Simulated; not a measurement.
# CsI (Fm-3m): relaxation for a chemical potential

A reference phase for chemical potentials: CsI (Fm-3m).

Method: plane-wave PAW DFT, PBEsol; relaxation of a reference phase for chemical potentials; PAW set soft_1.

**1. The structure**

Symmetry: Fm-3m, No. 225, cubic system. The conventional cell has a = 7.810 Å, b = 7.810 Å, c = 7.810 Å, α = 90.00°, β = 90.00°, γ = 90.00°. Nearest to Cs lie 6 I at 3.91 Å. I has 6 Cs at 3.91 Å nearest. Farther neighbours and most contacts between anions are not listed.

**2. Reference phase**

Cell and atoms are relaxed together, until forces and stress fall under their thresholds.

pbesol/input.yaml

```yaml
crystal:
  lattice:
    - [0.0, 3.9050813, 3.9050813]
    - [3.9050813, 0.0, 3.9050813]
    - [3.9050813, 3.9050813, 0.0]
  atoms:
    - { symbol: Cs, position: [0.0, 0.0, 0.0] }
    - { symbol: I, position: [0.5, 0.5, 0.5] }
basis:
  ecutwfc: 420
  xc_grid: 2
hamiltonian:
  xc: pbesol
  pseudopotentials: { kind: paw, paw: { folder: soft_1 }, xc_functional: pbe }
kpoints:
  mp_grid: { grid: [6, 6, 6] }
scf:
  occupations: { method: fermi_dirac, width: 0.01 }
  max_iter: 150
output:
  forces: true
  stress: true
relax:
  f_tol: 0.01
  max_steps: 60
  cell: {}
checkpoint:
  write: "../pbesol.run"
  compress: false
  write_wavefunctions: false
  write_every: 100000
```

The run is started by

```
dft run input.yaml --threads 4 --pin off --max-ram 7536MiB --backend cpu --events-out ev --progress --plain --runs-dir out
```

Numbers of over 12 decimals in the logs are rounded to 6 here.

What it wrote:

```text
[... repeated set-up lines and file paths are left out, and long positions are rounded to six places ...]
Engine: dft, aarch64-unknown-linux-gnu
Pseudopotentials: kind: paw
Pseudopotential: Cs, paw, valence charge 9, recommended cutoff 420 eV (normal), soft_1/Cs.paw
Pseudopotential: I, paw, valence charge 17, recommended cutoff 420 eV (normal), soft_1/I.paw
Functional definition: PBEsol
  exchange = pbesol_x
  correlation = pbesol_c
Crystal: 2 atoms, lattice volume = 119.102 Å³
Basis set: ecut = 420 eV, 2277 PW (Γ), exchange–correlation on 80×80×80 points (8 copies of the dense FFT grid, shifted against one another)
Bands: 17, of which v1, the nominal top of the filled ones, is band 13 counted from 1 (12 counted from 0)
Symmetry: 48 space group operations
Space group: Fm-3m (ITA 225), of the structure as read, at distance tolerance 4.9e-5 Å
k-points: 16 of 216
Non-local potential: Cs, projectors of the file, l = 0: 3, l = 1: 2, l = 2: 2, l = 3: 2
Non-local potential: I, projectors of the file, l = 0: 2, l = 1: 2, l = 2: 2, l = 3: 1
PAW form: soft (Blöchl's): semilocal exchange-correlation on the pseudo side does not see the compensation charge
PAW frozen core: Cs, regenerated for the run's functional, and the local potential with it (the file was generated under x = pbe(κ = 0.804, μ = 0.219515), c = pbe(β = 0.066725))
PAW frozen core: I, regenerated for the run's functional, and the local potential with it (the file was generated under x = pbe(κ = 0.804, μ = 0.219515), c = pbe(β = 0.066725))
PAW one-centre angular grid: Cs, 194 points (default); XC on 64 Gauss nodes
PAW one-centre angular grid: I, 590 points (default); XC on 64 Gauss nodes
Initial density: superposition of atomic densities (chi_scale 0.1, normalization cell, long waves kept (reshape's long-wave potential 0.00 eV rms))
Initial wavefunctions: pseudopotential atomic-orbital guess
Functional: x = pbesol(κ = 0.804, μ = 0.123457), c = pbesol(β = 0.046)
SCF iter   1: F=—  HF=-13022.523870 eV  |F-HF|=—  |Δ(HF+E_count)|=         —  Δρ=3.23e-2  dr2=3.02e0  ethr=3.10e-3  ⟨swp⟩=7.1  Hψ=1621  notcnv=0
preconditioner: auto → none  [insulator: Δε(μ)=2.284 eV  Ē_g=10.322 eV  σ=0.010 eV  W_gap=1.00  n_scr=14 (ndim 8)  ℏωp=12.7 eV  f_vac=0.043  D(μ)=0.00/eV (n_scr^D=0)  ε∞_Penn≈2.5]
SCF iter   2: F=—  HF=-13021.391360 eV  |F-HF|=—  |Δ(HF+E_count)|=    1.13e0  Δρ=8.60e-3  dr2=1.76e-1  ethr=3.10e-3  ⟨swp⟩=4.1  Hψ=796  notcnv=0
SCF iter   3: F=—  HF=-13021.363303 eV  |F-HF|=—  |Δ(HF+E_count)|=   2.81e-2  Δρ=3.96e-3  dr2=2.14e-2  ethr=6.76e-4  ⟨swp⟩=3.0  Hψ=491  notcnv=0
SCF iter   4: F=—  HF=-13021.377737 eV  |F-HF|=—  |Δ(HF+E_count)|=   1.44e-2  Δρ=9.06e-4  dr2=7.05e-4  ethr=8.22e-5  ⟨swp⟩=3.2  Hψ=631  notcnv=0
SCF iter   5: F=—  HF=-13021.377841 eV  |F-HF|=—  |Δ(HF+E_count)|=   1.04e-4  Δρ=1.89e-4  dr2=3.26e-5  ethr=2.71e-6  ⟨swp⟩=2.8  Hψ=560  notcnv=0
SCF iter   6: F=—  HF=-13021.377895 eV  |F-HF|=—  |Δ(HF+E_count)|=   5.43e-5  Δρ=2.05e-5  dr2=1.04e-6  ethr=1.25e-7  ⟨swp⟩=2.1  Hψ=433  notcnv=0
SCF iter   7: F=-13021.377896 eV  HF=-13021.377896 eV  |F-HF|=2.61e-8  |Δ(HF+E_count)|=   7.32e-7  Δρ=2.10e-6  dr2=6.28e-9  ethr=3.85e-10  ⟨swp⟩=5.2  Hψ=968  notcnv=0
SCF 1 converged in 7 iterations: F = -13021.377896 eV  dr2 = 6.28e-9
  greatest PAW one-centre occupation: 0.999 electrons in one spin orbital (limit 2), on the I atom at site 1 (counted from 0), in its partial waves of l = 2
relax step   1: F+E_penalty+E_count = -13021.37789564 eV  Δ(F+E_penalty+E_count) = +0.000e0 eV  max|allowed force component| = 1.433e-29 eV/Å  Δτ_max = 0.0000 Å  P = -0.559 GPa  Ω = 119.102 Å³  (7 SCF iters, dr2 threshold 1.00e-7 eV, accepted)
[... the SCF cycles and remarks between the steps are left out from here to the last step ...]
relax step   2: F+E_penalty+E_count = -13021.38523876 eV  Δ(F+E_penalty+E_count) = -7.343e-3 eV  max|allowed force component| = 4.773e-29 eV/Å  Δτ_max = 0.0000 Å  P = -0.411 GPa  Ω = 116.712 Å³  energy of the carried Pulay correction = +8.148e-5 eV  (5 SCF iters, dr2 threshold 2.00e-7 eV, accepted)
relax step   3: F+E_penalty+E_count = -13021.39236953 eV  Δ(F+E_penalty+E_count) = -7.131e-3 eV  max|allowed force component| = 4.569e-30 eV/Å  Δτ_max = 0.0000 Å  P = +0.079 GPa  Ω = 110.566 Å³  energy of the carried Pulay correction = +3.012e-4 eV  (5 SCF iters, dr2 threshold 2.00e-7 eV, accepted)
relax step   4: F+E_penalty+E_count = -13021.39255031 eV  Δ(F+E_penalty+E_count) = -1.808e-4 eV  max|allowed force component| = 3.727e-29 eV/Å  Δτ_max = 0.0000 Å  P = +0.004 GPa  Ω = 111.378 Å³  energy of the carried Pulay correction = +2.713e-4 eV  (5 SCF iters, dr2 threshold 1.58e-8 eV, accepted)
Initial wavefunctions: pseudopotential atomic-orbital guess (no wavefunctions were taken with the density)
iter 1 solved again at ethr=3.53e-7 eV; its pass at ethr=3.10e-3 eV (dr2=9.19e-5 eV) is discarded
SCF iter   1: F=—  HF=-13021.392237 eV  |F-HF|=—  |Δ(HF+E_count)|=         —  Δρ=3.36e-5  dr2=2.27e-7  ethr=3.53e-7  ⟨swp⟩=3.2  Hψ=2445  notcnv=0
SCF iter   2: F=—  HF=-13021.392237 eV  |F-HF|=—  |Δ(HF+E_count)|=   7.68e-8  Δρ=1.58e-5  dr2=4.47e-8  ethr=8.72e-10  ⟨swp⟩=2.1  Hψ=487  notcnv=0
SCF iter   3: F=—  HF=-13021.392237 eV  |F-HF|=—  |Δ(HF+E_count)|=   1.81e-7  Δρ=3.07e-6  dr2=4.04e-9  ethr=1.72e-10  ⟨swp⟩=2.8  Hψ=458  notcnv=0
SCF iter   4: F=—  HF=-13021.392237 eV  |F-HF|=—  |Δ(HF+E_count)|=   6.86e-9  Δρ=9.56e-7  dr2=1.64e-10  ethr=1.56e-11  ⟨swp⟩=2.8  Hψ=455  notcnv=0
SCF iter   5: F=-13021.392237 eV  HF=-13021.392237 eV  |F-HF|=1.27e-11  |Δ(HF+E_count)|=   1.10e-9  Δρ=1.10e-7  dr2=6.20e-12  ethr=1.00e-12  ⟨swp⟩=6.2  Hψ=1268  notcnv=0
SCF 5 converged in 5 iterations: F = -13021.392237 eV  dr2 = 6.20e-12
relax step   5: F+E_penalty+E_count = -13021.39223670 eV  Δ(F+E_penalty+E_count) = +3.136e-4 eV  max|allowed force component| = 2.396e-29 eV/Å  Δτ_max = 0.0000 Å  P = +0.006 GPa  Ω = 111.378 Å³  stress off target by 5.51e-3 GPa  SCF on the basis re-selected at this cell (its energy is not comparable with the rows above)  (5 SCF iters)
basis re-selected at this cell: Δ(F+E_penalty+E_count) = +3.136e-4 eV, ΔP = +0.001 GPa vs the last step (what re-selecting the basis moved, of the pressure what is left beyond the Pulay correction that the steps carried, after the strain that the cell walked [...]
SCF converged after 5 iterations
Free energy (F): -13021.392237 eV
Harris-Foulkes:  -13021.392237 eV  (|F-HF|=1.27e-11)
Internal energy: -13021.392237 eV  (E = F + TS)
E sigma→0 (E₀):  -13021.392237 eV
Fermi energy:    4.164306 eV
--- Per-component energies (eV) ---
  E_band       = -470.137297
  E_kinetic    = 304.113604
  E_local      = -2845.899400  (includes V_loc(G=0)·N_el)
  E_nonlocal   = 142.543454
  E_hartree    = 1258.669448
  E_xc         = -285.542089
  E_vxc        = -248.731732  (∫ρ·V_xc dr)
  E_paw        = -9682.303494  (= ΣΔE_a)
  E_vpaw       = -339.499670  (= ΣTr[D̂ρ^β])
  E_aug_tail   = -0.002473  (compensation charges beyond the density's cutoff)
  E_ewald      = -1913.527587
  E_core_change = 0.556300  (= ΣΔE_core)
  E_smearing   = -0.000000  (= −TS)
  E_closure    = 0.000000  (closes the sum)
  Σ components = -13021.392237   (vs F -13021.392237, Δ=0.00e0)
--- Forces (eV/Å), atoms counted from 1 ---
  atom   1  Cs     0.00000000     0.00000000     0.00000000
  atom   2  I      0.00000000    -0.00000000    -0.00000000
  max |Σ_I F_I| component: 4.67e-29 eV/Å
--- Stress (GPa, compression-positive) ---
        0.005510      -0.000000      -0.000000
       -0.000000       0.005510      -0.000000
       -0.000000      -0.000000       0.005510
  P = ⅓ Tr σ = 0.0055 GPa (0.055 kbar)
--- Relaxed structure (4 steps of the walk, 4 accepted, 1 SCFs on fresh bases) ---
  F+E_penalty+E_count = -13021.39223670 eV   max|allowed force component| = 2.396e-29 eV/Å   (the final SCF, on the basis selected at the relaxed cell)
  cell:  # Å, volume = 111.3776 Å³
    - [0, 3.818762, 3.818762]
    - [3.818762, 0, 3.818762]
    - [3.818762, 3.818762, 0]
  atoms:
    - { symbol: Cs, position: [0, 0, 0] }
    - { symbol: I, position: [0.5, 0.500000, 0.5] }
```

It took 6.3 s on 4 threads of Arm Neoverse N1, shared host; peak memory 0.41 GiB; 17 s of CPU time.

The steps of the relaxation:

| step | energy less that of the first step (eV) | largest force component (eV/Å) | pressure (GPa) | volume (Å³) |
| --- | --- | --- | --- | --- |
| 1 | 0.0000 | 0.0000 | -0.56 | 119.10 |
| 2 | -0.0073 | 0.0000 | -0.41 | 116.71 |
| 3 | -0.0145 | 0.0000 | 0.08 | 110.57 |
| 4 | -0.0147 | 0.0000 | 0.00 | 111.38 |
| 5* | -0.0143 | 0.0000 | 0.01 | 111.38 |

Relaxation steps marked * repeat the geometry before them on a plane-wave basis chosen anew for their cell, so energy and pressure can jump there.

Forces are held to the 48 operations that the run works with; a distortion that breaks them can't arise in this run.

| conventional cell, symmetrised | before | after | change |
| --- | --- | --- | --- |
| a (Å) | 7.810 | 7.638 | -2.2 % |
| b (Å) | 7.810 | 7.638 | -2.2 % |
| c (Å) | 7.810 | 7.638 | -2.2 % |
| volume (Å³/atom) | 59.55 | 55.69 | -6.5 % |

Final coordinates:

```
Cs I
1.0
     0.00000    3.81876    3.81876
     3.81876    0.00000    3.81876
     3.81876    3.81876    0.00000
Cs I
1 1
Direct
  0.00000 0.00000 0.00000
  0.50000 0.50000 0.50000
```

Numbers from this step:

- energy per atom on the program's zero: -6510.6961 eV

The relaxation ends with a pressure of 0.01 GPa.

**3. Results**

| Item | Value |
| --- | --- |
| formation energy from Cs (bcc) and I (solid I2 (Cmce)) | -1.540 eV/atom |
| volume per atom, start and end | 59.55 and 55.69 Å³ |
| cell vectors at the end, lengths | 5.401, 5.401, 5.401 Å |

In words: The cell shrank by 6.5 % in volume. The energy per atom is on the program's own zero and has a meaning only in differences between runs alike.

[Logs are printed without paths, hosts, clocks, repeated set-up lines and the standing remarks that a program may print on its own settings, such as how far it seeks lower states.]

[Elemental Th, Pa, Ac and Ra were run at their measured lattice, without relaxation.]

[Hosts, paths, dates, database ids (printed as entryN), source tags and the programs' standing remarks are cut or masked in the printed files.]
